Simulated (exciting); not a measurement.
Consider CaF2 (Fluorite), space group Fm-3m.

```xyz
3
Lattice="0.0000 2.7310 2.7310 2.7310 0.0000 2.7310 2.7310 2.7310 0.0000" Properties=species:S:1:pos:R:3 pbc="T T T"
Ca    0.0000    0.0000    0.0000
F     4.0965    4.0965    4.0965
F     1.3655    1.3655    1.3655
```

Absorber: atom 1, with 8 F at 2.37 Å (cubic, site symmetry m-3m). Method: exciting, all-electron LAPW+lo, LDA, spinor conduction states, exchange and screened direct term (singlet BSE), 2×2×2 shifted k points, 26 conduction spinor bands, |G+q| up to 4.5 bohr⁻¹ (5.4 in the exchange term), full RPA screening with nempty = 43, Lorentzian half width 0.25 eV.

**Question.** What does the Ca L₂,₃ spectrum look like, and is there a bound core exciton?

Bound core exciton? Yes on this mesh: the first bright state (over 5 % of the brightest) lies at -6.87 eV from the Kohn–Sham onset and at -7.94 eV from the lowest bare transition of its own mesh; weaker or dark states reach down to -7.30 eV. Maxima (height): -6.8 eV (0.12), -5.3 eV (0.84), -3.2 eV (0.23) and -1.8 eV (1.00).

Energy from the Kohn–Sham onset, core level to the lowest empty state found on the meshes used; Im ε in relative units:

```
E (eV)  Im ε
 -8.25  0.01
 -8.00  0.01
 -7.75  0.02
 -7.50  0.03
 -7.25  0.05
 -7.00  0.09
 -6.75  0.11
 -6.50  0.07
 -6.25  0.08
 -6.00  0.11
 -5.75  0.20
 -5.50  0.46
 -5.25  0.83
 -5.00  0.40
 -4.75  0.17
 -4.50  0.10
 -4.25  0.07
 -4.00  0.06
 -3.75  0.07
 -3.50  0.10
 -3.25  0.20
 -3.00  0.19
 -2.75  0.13
 -2.50  0.15
 -2.25  0.27
 -2.00  0.66
 -1.75  0.94
 -1.50  0.40
 -1.25  0.17
 -1.00  0.10
 -0.75  0.06
 -0.50  0.05
 -0.25  0.04
  0.00  0.03
  0.25  0.03
  0.50  0.02
  0.75  0.02
  1.00  0.02
  1.25  0.02
  1.50  0.02
  1.75  0.02
  2.00  0.01
  2.25  0.01
  2.50  0.01
  2.75  0.01
  3.00  0.01
  3.25  0.02
  3.50  0.02
  3.75  0.02
  4.00  0.02
  4.25  0.02
  4.50  0.02
  4.75  0.01
  5.00  0.02
  5.25  0.02
  5.50  0.02
  5.75  0.02
  6.00  0.02
  6.25  0.02
  6.50  0.01
  6.75  0.02
  7.00  0.02
  7.25  0.02
  7.50  0.02
  7.75  0.02
  8.00  0.02
  8.25  0.02
  8.50  0.03
  8.75  0.03
  9.00  0.03
  9.25  0.02
  9.50  0.02
  9.75  0.02
 10.00  0.02
 10.25  0.03
 10.50  0.02
 10.75  0.02
 11.00  0.02
 11.25  0.02
 11.50  0.02
 11.75  0.03
 12.00  0.03
 12.25  0.03
 12.50  0.03
 12.75  0.03
 13.00  0.03
 13.25  0.02
 13.50  0.03
 13.75  0.03
 14.00  0.03
 14.25  0.02
 14.50  0.02
 14.75  0.02
 15.00  0.02
 15.25  0.02
 15.50  0.02
```

Binding energies aren't converged on 8 k points, and the weak maxima beyond the white lines are largely noise of the mesh. The multiplet shape isn't converged in the kernel cutoffs, and the cutoff of the direct term wasn't varied. Measured L₃ and L₂ lines of such d⁰ ions are about equally strong. The zero comes from the unshifted 4×4×4 ground-state mesh; it is exact only where the band minimum lies on that mesh. The Kohn–Sham onset, 329 eV, is no photon energy (tabulated edge of the element: 346.2 eV): the scale needs a rigid shift. No quasiparticle correction widens the gap or stretches the bands. Charge-transfer satellites and vibrations lie outside this two-particle theory. The structure is a published determination, not relaxed.

Measured cost of this study's runs, whether or not they are used above (exciting, LDA, LAPW, spin-orbit, CaF2, 3 atoms), all on 8 MPI ranks of Arm Neoverse V1, shared host:

| run | k-mesh | empty bands | runs | wall time |
| --- | --- | --- | --- | --- |
| SCF | 4×4×4 | – | 2 | 32 to 36 s each |
| core-level BSE | 2×2×2 | 26 | 1 | 25 min |

Each time is that of one step. Some steps read the files of earlier runs, which need not all be listed here.

[Banner, clock and machine lines of the logs are left out without a mark of their own.]

[Logs are printed without paths, hosts, clocks, repeated set-up lines and the standing remarks that a program may print on its own settings, such as how far it seeks lower states.]

[Hosts, paths, dates, database ids (printed as entryN), source tags and the programs' standing remarks are cut or masked in the printed files.]
